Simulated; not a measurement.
## Sr2CoCl2O2: orbital moments and g values

Wanted: g, the zero-field splitting and the hyperfine couplings of Sr2CoCl2O2.

Main program and level: unnamed code; DFT, PBE+U, plane-wave PAW, PAW set soft_2, collinear spin, scalar-relativistic.

**1. Starting point**

Symmetry: I4/mmm, No. 139, tetragonal system. Conventional cell: a = 4.040 Å, b = 4.040 Å, c = 15.251 Å, α = 90.00°, β = 90.00°, γ = 90.00°. Nearest to Sr lie 4 O at 2.60 Å and 5 Cl at 3.06 to 3.24 Å and 1 Sr at 3.28 Å. Nearest to Co lie 4 O at 2.02 Å and 2 Cl at 2.74 Å. Cl has 1 Co at 2.74 Å and 5 Sr at 3.06 to 3.24 Å nearest. O has 2 Co at 2.02 Å and 4 Sr at 2.60 Å nearest. Farther neighbours and most contacts between anions are not listed.

The structure is a relaxed one from the Materials Project, so its cell can be off by a few per cent.

The primitive cell that is run holds one Co ion, whose images are parallel to it.

**2. Spin density and spin-orbit coupling**

One collinear run gives the spin density, also at the nuclei; a second pass then couples the two spin channels by spin-orbit coupling for several directions of the moment, which gives orbital moments and direction energies. U = 4 eV on Co is meant to offset the tendency of semilocal functionals to spread the spin.

Input file input.yaml:

```yaml
crystal:
  lattice:
    - [-2.0200396031, 2.0200396031, 7.625490793]
    - [2.0200396031, -2.0200396031, 7.625490793]
    - [2.0200396031, 2.0200396031, -7.625490793]
  atoms:
    - { symbol: Sr, position: [0.60749713, 0.60749713, 0.0] }
    - { symbol: Sr, position: [0.39250287, 0.39250287, 0.0] }
    - { symbol: Co, position: [0.0, 0.0, 0.0], spin: 3.0 }
    - { symbol: Cl, position: [0.17979617, 0.17979617, 0.0] }
    - { symbol: Cl, position: [0.82020383, 0.82020383, 0.0] }
    - { symbol: O, position: [0.5, 0.0, 0.5] }
    - { symbol: O, position: [0.0, 0.5, 0.5] }
magnetization:
  spin_polarized: true
kpoints:
  mp_grid: { grid: [6, 6, 6] }
scf:
  lower_state_search: "off"
  occupations: { method: fermi_dirac, width: 0.01 }
hamiltonian:
  xc: pbe
  hubbard: [{ species: Co, l: d, u_eff: 4 }]
output:
  efg:
    contact_densities: true
    quadrupole_moments_barn: { Sr: 0.305, Co: 0.42, Cl: -0.08112, O: -0.02558 }
  forces: true
  eigenstates:
    nscf_kmesh: { grid: [6, 6, 6] }
    top_band: c63
    magnetocrystalline_anisotropy:
      directions:
# [... lines on directions and stored grids left out ...]
```

Command:

```sh
> dft run input.yaml --threads 2 --pin off --max-ram 5120MiB --backend cpu --events-out ev --progress --plain --runs-dir out
```

Numbers of over 12 decimals in the logs are rounded to 6 here.

What it wrote:

```text
basis.fft_grid_basis auto: the FFT boxes are laid along the combinations [[1, -1, 0], [0, 1, 0], [1, 0, 1]] of the cell's own vectors, 5.714, 8.143 and 4.040 Å long. The dense box has 40×60×30 points. Along the cell's own vectors, as sized, it would have 60×60×60, 3.00 times as many. Of the 16 symmetry operations that the crystal satisfies within crystal.symmetry.tolerance (time reversal apart; of a slab, those that  [...]
[...]
Sr: output.efg is read without spin–orbit coupling, which moves field gradients at and beside such atoms by some per cent and up to a factor of two; PAW files take it under magnetization.noncollinear and magnetization.spin_orbit
Engine: dft, x86_64-unknown-linux-gnu
Pseudopotentials: kind: paw
Pseudopotential: Sr, paw, valence charge 10, recommended cutoff 420 eV (normal), Sr.paw
Pseudopotential: Co, paw, valence charge 17, recommended cutoff 420 eV (normal), Co.paw
Pseudopotential: Cl, paw, valence charge 7, recommended cutoff 420 eV (normal), Cl.paw
Pseudopotential: O, paw, valence charge 6, recommended cutoff 420 eV (normal), O.paw
Functional definition: PBE
  parameter kappa = 0.804
  parameter beta = 0.066725
  exchange = pbe_x(kappa = kappa, mu = beta*pi^2/3)
  correlation = pbe_c(beta = beta)
Crystal: 7 atoms, lattice volume = 124.465 Å³
Basis set: ecut = 420 eV, 2461 PW (Γ), FFT grids on a1−a2, a2, a1+a3, exchange–correlation on 80×120×60 points (8 copies of the dense FFT grid, shifted against one another)
Bands: 40, of which v1, the nominal top of the filled ones, is band 32 counted from 1 (31 counted from 0)
Symmetry: 16 space group operations
Space group: I4/mmm (ITA 139), of the structure as read, at distance tolerance 5.0e-5 Å
Magnetic group: BNS 139.531 (UNI 1191), of the structure as read, at distance tolerance 5.0e-5 Å
k-points: 30 of 216
Non-local potential: Sr, projectors of the file, l = 0: 3, l = 1: 2, l = 2: 2
Non-local potential: Co, projectors of the file, l = 0: 3, l = 1: 2, l = 2: 3, l = 3: 1
Non-local potential: Cl, projectors of the file, l = 0: 2, l = 1: 2, l = 2: 2
Non-local potential: O, projectors of the file, l = 0: 2, l = 1: 2, l = 2: 1
PAW form: soft (Blöchl's): semilocal exchange-correlation on the pseudo side does not see the compensation charge
PAW one-centre angular grid: Sr, 110 points (default); XC on 64 Gauss nodes
PAW one-centre angular grid: Co, 590 points (default); XC on 64 Gauss nodes
PAW one-centre angular grid: Cl, 110 points (default); XC on 64 Gauss nodes
PAW one-centre angular grid: O, 110 points (default); XC on 64 Gauss nodes
Initial density: superposition of atomic densities (chi_scale 0.1, normalization cell, long waves kept (reshape's long-wave potential 0.06 eV rms))
Starting moments: Σ|m| = 3 μB on 1 of 7 sites
Initial wavefunctions: pseudopotential atomic-orbital guess
Functional: x = pbe(κ = 0.804, μ = 0.219515), c = pbe(β = 0.066725)
SCF iter   1: F=—  HF=-15521.089508 eV  |F-HF|=—  |Δ(HF+E_count)|=         —  Δρ=1.97e-1 (↑4.53e-2 ↓1.97e-1)  dr2=8.33e1  dr2_m=8.49e0  M=0.860 μB ∫|m|=0.995 μB  β_m=0.30  ethr=3.10e-3  ⟨swp⟩=9.2  Hψ=12374  notcnv=0
preconditioner: auto → Kerker (q_TF=auto, 2.436 Å⁻¹)  [metal: Δε(μ)=0.016 eV  Ē_g=12.949 eV  σ=0.010 eV  W_gap=0.34  n_scr=32 (ndim 8)  ℏωp=23.8 eV  f_vac=0.000  D(μ)=4.63/eV (n_scr^D=42)]
spin=Collinear: Kerker preconditioning applied to the charge; magnetization (m = ρ↑ − ρ↓) channel mixes plain (no charge-response kernel on spin).
SCF iter   2: F=—  HF=-15518.041468 eV  |F-HF|=—  |Δ(HF+E_count)|=    3.05e0  Δρ=5.35e-2 (↑5.06e-2 ↓5.35e-2)  dr2=1.02e1  dr2_m=9.84e-2  M=2.984 μB ∫|m|=3.109 μB  β_m=0.30  ethr=3.10e-3  ⟨swp⟩=3.4  Hψ=5855  notcnv=0  defer=177
preconditioner: auto → Resta (q_TF=auto, 2.436 Å⁻¹)  ε∞=4.3  [insulator: Δε(μ)=0.052 eV  Ē_g=13.091 eV  σ=0.010 eV  W_gap=0.58  n_scr=32 (ndim 8)  ℏωp=23.8 eV  f_vac=0.000  D(μ)=9.45/eV (n_scr^D=120)  ε∞_Penn≈4.3]
spin=Collinear: Resta preconditioning applied to the charge; magnetization (m = ρ↑ − ρ↓) channel mixes plain (no charge-response kernel on spin).
SCF iter   3: F=—  HF=-15516.373214 eV  |F-HF|=—  |Δ(HF+E_count)|=    1.67e0  Δρ=2.49e-2 (↑2.49e-2 ↓2.22e-2)  dr2=2.60e0  dr2_m=1.80e-1  M=2.726 μB ∫|m|=2.791 μB  β_m=0.30  ethr=3.10e-3  ⟨swp⟩=3.0  Hψ=5394  notcnv=0  defer=186
Mixer restart at iter 3: flushing history
spin-set hold released at iteration 3 (the charge has settled, or the pull on large starting moments outlasts its swing): the magnetisation degrees of freedom join the quasi-Newton model from the next iteration; the mixer history was flushed
SCF iter   4: F=—  HF=-15516.309568 eV  |F-HF|=—  |Δ(HF+E_count)|=   6.36e-2  Δρ=2.35e-2 (↑1.49e-2 ↓2.35e-2)  dr2=1.33e0  dr2_m=1.94e-1  M=2.690 μB ∫|m|=2.744 μB  β_m=0.65  ethr=3.10e-3  ⟨swp⟩=3.0  Hψ=3521  notcnv=0  defer=186
SCF iter   5: F=—  HF=-15516.952235 eV  |F-HF|=—  |Δ(HF+E_count)|=   6.43e-1  Δρ=2.32e-2 (↑9.06e-3 ↓2.32e-2)  dr2=8.59e-1  dr2_m=1.04e-1  M=2.944 μB ∫|m|=2.979 μB  β_m=0.69  ethr=2.12e-3  ⟨swp⟩=4.3  Hψ=4474  notcnv=0  defer=186
SCF iter   6: F=—  HF=-15516.908804 eV  |F-HF|=—  |Δ(HF+E_count)|=   4.34e-2  Δρ=1.10e-2 (↑1.10e-2 ↓7.77e-3)  dr2=1.21e-1  dr2_m=4.30e-2  M=3.000 μB ∫|m|=3.024 μB  β_m=0.67  ethr=1.36e-3  ⟨swp⟩=3.4  Hψ=5421  notcnv=0  defer=194
SCF iter   7: F=—  HF=-15516.908094 eV  |F-HF|=—  |Δ(HF+E_count)|=   7.10e-4  Δρ=5.40e-3 (↑2.89e-3 ↓5.40e-3)  dr2=5.47e-2  dr2_m=1.11e-2  M=3.000 μB ∫|m|=3.028 μB  β_m=0.77  ethr=1.93e-4  ⟨swp⟩=3.2  Hψ=5244  notcnv=0  defer=191
SCF iter   8: F=—  HF=-15516.904700 eV  |F-HF|=—  |Δ(HF+E_count)|=   3.39e-3  Δρ=2.57e-3 (↑1.38e-3 ↓2.57e-3)  dr2=1.27e-2  dr2_m=8.76e-4  M=3.000 μB ∫|m|=3.029 μB  β_m=0.66  ethr=8.68e-5  ⟨swp⟩=3.2  Hψ=3870  notcnv=0  defer=191
SCF iter   9: F=—  HF=-15516.902866 eV  |F-HF|=—  |Δ(HF+E_count)|=   1.83e-3  Δρ=6.06e-4 (↑3.38e-4 ↓6.06e-4)  dr2=9.65e-4  dr2_m=4.65e-5  M=3.000 μB ∫|m|=3.029 μB  β_m=0.83  ethr=2.02e-5  ⟨swp⟩=3.2  Hψ=4139  notcnv=0  defer=195
SCF iter  10: F=—  HF=-15516.903052 eV  |F-HF|=—  |Δ(HF+E_count)|=   1.86e-4  Δρ=1.89e-4 (↑8.49e-5 ↓1.89e-4)  dr2=6.35e-5  dr2_m=6.71e-6  M=3.000 μB ∫|m|=3.029 μB  β_m=0.91  ethr=1.53e-6  ⟨swp⟩=2.1  Hψ=3698  notcnv=0  defer=195
SCF iter  11: F=—  HF=-15516.903098 eV  |F-HF|=—  |Δ(HF+E_count)|=   4.56e-5  Δρ=1.04e-4 (↑3.04e-5 ↓1.04e-4)  dr2=8.39e-6  dr2_m=3.30e-6  M=3.000 μB ∫|m|=3.030 μB  β_m=0.96  ethr=1.01e-7  ⟨swp⟩=2.1  Hψ=3565  notcnv=0  defer=194
SCF iter  12: F=—  HF=-15516.903105 eV  |F-HF|=—  |Δ(HF+E_count)|=   7.35e-6  Δρ=1.53e-5 (↑1.53e-5 ↓8.58e-6)  dr2=2.74e-7  dr2_m=4.93e-8  M=3.000 μB ∫|m|=3.030 μB  β_m=0.92  ethr=1.33e-8  ⟨swp⟩=2.0  Hψ=4077  notcnv=0  defer=194
iter 13 met the thresholds in force, and the SCF goes on: an eigenvalue changes by 0.19 meV, over its tolerance of 0.06 meV (output.eigenvalues, Limitations)
SCF iter  13: F=-15516.903105 eV  HF=-15516.903105 eV  |F-HF|=6.00e-9  |Δ(HF+E_count)|=   1.13e-9  Δρ=1.81e-6 (↑1.17e-6 ↓1.81e-6)  dr2=9.81e-9  dr2_m=5.73e-10  M=3.000 μB ∫|m|=3.030 μB  β_m=0.96  ethr=1.59e-10  ⟨swp⟩=18.5  Hψ=20868  notcnv=0
SCF iter  14: F=-15516.903105 eV  HF=-15516.903105 eV  |F-HF|=3.17e-10  |Δ(HF+E_count)|=   9.59e-9  Δρ=4.98e-7 (↑4.28e-7 ↓4.98e-7)  dr2=9.09e-10  dr2_m=1.19e-11  M=3.000 μB ∫|m|=3.030 μB  ethr=1.56e-11  ⟨swp⟩=6.0  Hψ=14547  notcnv=0
SCF 1 converged in 14 iterations: F = -15516.903105 eV  dr2 = 9.09e-10
  greatest PAW one-centre occupation: 1.003 electrons in one spin orbital (limit 2), on the Co atom at site 2 (counted from 0), in its partial waves of l = 1
NSCF: frozen V_eff on 30 k-points
Magnetocrystalline anisotropy: 0 of 30 k-points coupled
Magnetocrystalline anisotropy: 30 of 30 k-points coupled
SCF converged after 14 iterations
an eigenvalue changed by more than its tolerance at an iteration that met the thresholds in force, so the SCF went on 1 time: the last check found none over its tolerance
Magnetization: 3.0000 μB (33.0000 up, 30.0000 down)
Absolute magnetization: 3.0292 μB (∫|ρ↑−ρ↓|, with the PAW one-centre terms)
Spin contamination: 0.0050 ħ² per cell (⟨S²⟩ above its minimum at these occupations)
Per-site moments (μB) at R_I (Å): [(-1.8575931165384766e-5, 1.073159), (-1.8575931165647475e-5, 1.073159), (2.501771, 0.833266), (0.022423, 1.131103), (0.022423, 1.131103), (0.101469, 0.833266), (0.101469, 0.833266)]
Free energy (F): -15516.903105 eV
Harris-Foulkes:  -15516.903105 eV  (|F-HF|=3.17e-10)
Internal energy: -15516.903105 eV  (E = F + TS)
E sigma→0 (E₀):  -15516.903105 eV
Fermi energy:    10.128483 eV
[...]
--- Forces (eV/Å), atoms counted from 1 ---
  atom   1  Sr     0.00000000     0.00000000     0.03140806
  atom   2  Sr     0.00000000     0.00000000    -0.03140806
  atom   3  Co     0.00000000     0.00000000    -0.00000000
  atom   4  Cl     0.00000000    -0.00000000     0.08629649
  atom   5  Cl     0.00000000     0.00000000    -0.08629649
  atom   6  O      0.00000000     0.00000000    -0.00000000
  atom   7  O      0.00000000    -0.00000000    -0.00000000
  max |Σ_I F_I| component: 4.16e-17 eV/Å
--- PAW observables at the nuclei: V_zz in 10²¹ V/m², potentials from the cell's mean, atoms counted from 1 ---
[...]
atom   2  Sr V_zz =    +0.999137   η = 0.0000   by run symmetry: allowed   C_q = +7.3685 MHz
            electrostatic potential = -5509.829020 V   contact ρ = 401064.110817 e/Å³   contact ρ_s (e/Å³): all electrons +0.050447, valence +0.050541
  atom   3  Co V_zz =    -9.437164   η = 0.0000   by run symmetry: allowed   C_q = -95.8396 MHz
            electrostatic potential = -3383.661823 V   contact ρ = 114677.657332 e/Å³   contact ρ_s (e/Å³): all electrons -0.439091, valence +6.317653
  atom   4  Cl V_zz =    +1.644804   η = 0.0000   by run symmetry: allowed   C_q = -3.2262 MHz
            electrostatic potential = -1778.025093 V   contact ρ = 24093.922141 e/Å³   contact ρ_s (e/Å³): all electrons +0.290059, valence +0.294815
  atom   5  Cl V_zz =    +1.644804   η = 0.0000   by run symmetry: allowed   C_q = -3.2262 MHz
            electrostatic potential = -1778.025093 V   contact ρ = 24093.922141 e/Å³   contact ρ_s (e/Å³): all electrons +0.290059, valence +0.294815
  atom   6  O  V_zz =    +4.738061   η = 0.1139   by run symmetry: allowed   C_q = -2.9306 MHz
            electrostatic potential = -624.837264 V   contact ρ = 2156.624937 e/Å³   contact ρ_s (e/Å³): all electrons +0.980944, valence +1.115782
  atom   7  O  V_zz =    +4.738061   η = 0.1139   by run symmetry: allowed   C_q = -2.9306 MHz
            electrostatic potential = -624.837264 V   contact ρ = 2156.624937 e/Å³   contact ρ_s (e/Å³): all electrons +0.980944, valence +1.115782
--- Band table (eV; the first three rows and the last of 60) ---
[...]
Occupation matrices written to <dir>
```

Wall time 77 s (2 threads of Intel Xeon Platinum 8375C at 2.90GHz (Ice Lake), shared host); peak memory 0.94 GiB.

The cell carries 3.00 μB, S = 3/2 on each ion. Co (atom 3) has 4 O + 2 Cl at 2.02 to 2.74 Å round it and 2.50 μB in its sphere.

From the anisotropy table, summed over the spheres:

| direction | energy (meV) | orbital moment (μB) | on atom 3 (μB) |
| --- | --- | --- | --- |
| [1 0 0] | 0.0000 | 0.2210 | 0.2208 |
| [0 1 0] | 0.0000 | 0.2210 | 0.2208 |
| [0 0 1] | 6.5706 | 0.0149 | 0.0120 |
| [1 1 0] | 0.0042 | 0.2208 | 0.2206 |
| [1 0 1] | 3.1252 | 0.1185 | 0.1169 |
| [0 1 1] | 3.1252 | 0.1185 | 0.1169 |
| [1 1 1] | 2.0506 | 0.1527 | 0.1516 |

With g(n) = 2.0023 + L(n)/S, L and S summed over the cell's ions (S = 3/2), fitted to a symmetric tensor and averaged over the point group, the principal values are:

| g | axis x | axis y | axis z |
| --- | --- | --- | --- |
| 2.0123 | 0.00 | 0.00 | 1.00 |
| 2.1497 | 1.00 | 0.00 | 0.00 |
| 2.1497 | 0.00 | 1.00 | 0.00 |

The direction energies per ion, fitted to a tensor and divided by S(S − 1/2), give D = +35.3 cm⁻¹ (+1.06e+03 GHz).

Isotropic hyperfine couplings from the spin density at the nuclei:

| atom | nucleus | atoms with this value | A_iso (MHz) |
| --- | --- | --- | --- |
| 6 | ¹⁷O | 2 | -29.3 |
| 3 | ⁵⁹Co | 1 | -22.9 |
| 4 | ³⁵Cl | 2 | 6.3 |
| 1 | ⁸⁷Sr | 2 | -0.5 |

The ion's own value rests on core polarisation and comes out too small in this program at this level.

**3. The ladder**

No level is known beforehand to be right for these quantities, so the functional, U and numerical settings are varied. All functionals run on PAW datasets made for PBE. Left out: PBE, where the moment isn't a whole number.

Times are on 2 threads of Intel Xeon Platinum 8375C at 2.90GHz (Ice Lake), shared host.

| run | mesh | time | moment (μB) | g₁ | g₂ | g₃ | D (MHz) | A_iso ⁵⁹Co (MHz) | A_iso ¹⁷O (MHz) |
| --- | --- | --- | --- | --- | --- | --- | --- | --- | --- |
| PBE+U Co 4 eV | 6×6×6 | 77 s | 3.00 | 2.0123 | 2.1497 | 2.1497 | 1.1e6 | -22.9 | -29.3 |
| PBE+U Co 6 eV | 6×6×6 | 74 s | 3.00 | 2.0100 | 2.1529 | 2.1529 | 9.2e5 | -34.6 | -26.8 |
| PBE+U Co 4 eV, 50 % more empty bands | 6×6×6 | 80 s | 3.00 | 2.0120 | 2.1497 | 2.1497 | 1.1e6 | -22.9 | -29.3 |
| PBEsol+U Co 4 eV | 6×6×6 | 70 s | 3.00 | 2.0128 | 2.1896 | 2.1896 | 1.2e6 | -30.8 | -29.1 |

**4. What goes wrong with a bad setting**

One setting is now spoilt on purpose, to see whether the program objects and how far the results move.

Changes to input.yaml since step 2:

```diff
@@ -20,2 +20,3 @@
   occupations: { method: fermi_dirac, width: 0.01 }
+  max_iter: 5
 hamiltonian:
```

What it wrote:

```text
basis.fft_grid_basis auto: the FFT boxes are laid along the combinations [[1, 0, 1], [0, 1, 1], [0, 0, 1]] of the cell's own vectors, 4.040, 4.040 and 8.143 Å long. The dense box has 30×30×60 points. Along the cell's own vectors, as sized, it would have 60×60×60, 4.00 times as many. Of the 16 symmetry operations that the crystal satisfies within crystal.symmetry.tolerance (time reversal apart; of a slab, those that k [...]
[...]
Sr: output.efg is read without spin–orbit coupling, which moves field gradients at and beside such atoms by some per cent and up to a factor of two; PAW files take it under magnetization.noncollinear and magnetization.spin_orbit
[... 5 set-up lines as in the run before ...]
[...]
SCF iter   4: F=—  HF=-15516.310966 eV  |F-HF|=—  |Δ(HF+E_count)|=   6.00e-2  Δρ=2.35e-2 (↑1.48e-2 ↓2.35e-2)  dr2=1.33e0  dr2_m=1.95e-1  M=2.687 μB ∫|m|=2.741 μB  β_m=0.65  ethr=3.10e-3  ⟨swp⟩=8.7  Hψ=18206  notcnv=0
SCF iter   5: F=—  HF=-15516.957504 eV  |F-HF|=—  |Δ(HF+E_count)|=   6.47e-1  Δρ=2.37e-2 (↑9.48e-3 ↓2.37e-2)  dr2=8.95e-1  dr2_m=1.05e-1  M=2.944 μB ∫|m|=2.979 μB  β_m=0.69  ethr=2.11e-3  ⟨swp⟩=9.3  Hψ=20123  notcnv=0
Occupation matrices written to <dir>
Error: did not converge after 5 iterations: dr2 = 8.95e-1 (threshold 1.00e-7), under the density mixer `msr1`, which `scf.mixing.algorithm: auto` chose by the deck's other keys (type `scf.mixing.algorithm: msr1` to keep it); raise `scf.max_iter`, which need not help a stalled SCF, or adjust the mixing (`scf.mixing`) or, under a smearing, its width (`scf.occupations.width`, in either direction: another width is another result); this SCF holds its density and magnetisation to the symmetry operations that it keeps, and cannot end on a state that breaks one of them: if the state sought breaks one, re-run with `crystal.symmetry.detect: [rest of the remark cut]
```

It took 9.2 s on 2 threads; peak memory 0.65 GiB.

The SCF did not converge, so its numbers describe nothing. The fault: the SCF is cut off. The fix: allow the SCF enough cycles.

**5. Summary of results**

| Quantity | Value |
| --- | --- |
| spin | S = 3/2 on Co (as for Co²⁺ high-spin d⁷), 4 O + 2 Cl at 2.02 to 2.74 Å |
| g | ⊥ 2.1497, ∥ 2.0123 |
| D | +35.3 cm⁻¹ (+1.06e+03 GHz) |
| A_iso on O, atom 6 | -29.3 MHz (¹⁷O) |
| A_iso on Co, atom 3 | -22.9 MHz (⁵⁹Co), unsettled: -34.6 to -22.9 over the runs |
| A_iso on Cl, atom 4 | 6.3 MHz (³⁵Cl) |
| A_iso on Sr, atom 1 | -0.5 MHz (⁸⁷Sr) |

As a paramagnet of local spins, Sr2CoCl2O2 has S = 3/2 on each ion and g = ⊥ 2.1497, ∥ 2.0123, with D = +35.3 cm⁻¹ (+1.06e+03 GHz) (PBE+U Co 4 eV); the run puts the contact coupling on Co at -23 MHz. The shift is positive: in a shell more than half full the orbital moment adds to the spin. D > 0: the spin prefers the plane across the main axis. The mean g shift is +0.102 at U = 4 eV and +0.103 at U = 6 eV. The run with 50 % more empty bands moves g by 0.0003. Over the levels the principal g values move by up to 0.0400. Over the levels whose D holds up it spans +30.5 cm⁻¹ (+915 GHz) to +40.5 cm⁻¹ (+1.21e+03 GHz). Orbital moments are counted in the atomic spheres alone, and such calculations usually give late ions like this one too small a g shift. The contact coupling of a d ion comes from core polarisation, which the runs underestimate, at times by more than half, by the functional and perhaps by the program's treatment of the core; the orbital part of the hyperfine coupling isn't included. Octahedral Co²⁺ has an unquenched orbital moment; its EPR is read with an effective spin 1/2, which this calculation doesn't give. The parallel pattern is a device, not a claim about the crystal's order. In it the couplings also hold the fields sent by neighbouring ions, which cancel in part in other patterns, so they aren't those of a dilute ion. In a concentrated magnet the direction energies also hold anisotropic exchange.

[Logs are printed without paths, hosts, clocks, repeated set-up lines and the standing remarks that a program may print on its own settings, such as how far it seeks lower states.]

[Hosts, paths, dates, database ids (printed as entryN), source tags and the programs' standing remarks are cut or masked in the printed files.]

[A later check with an all-electron program, on Mn²⁺ in one crystal, gave about the same coupling, so for Mn the shortfall against experiment is probably not the program's treatment of the core; other ions were not checked so.]
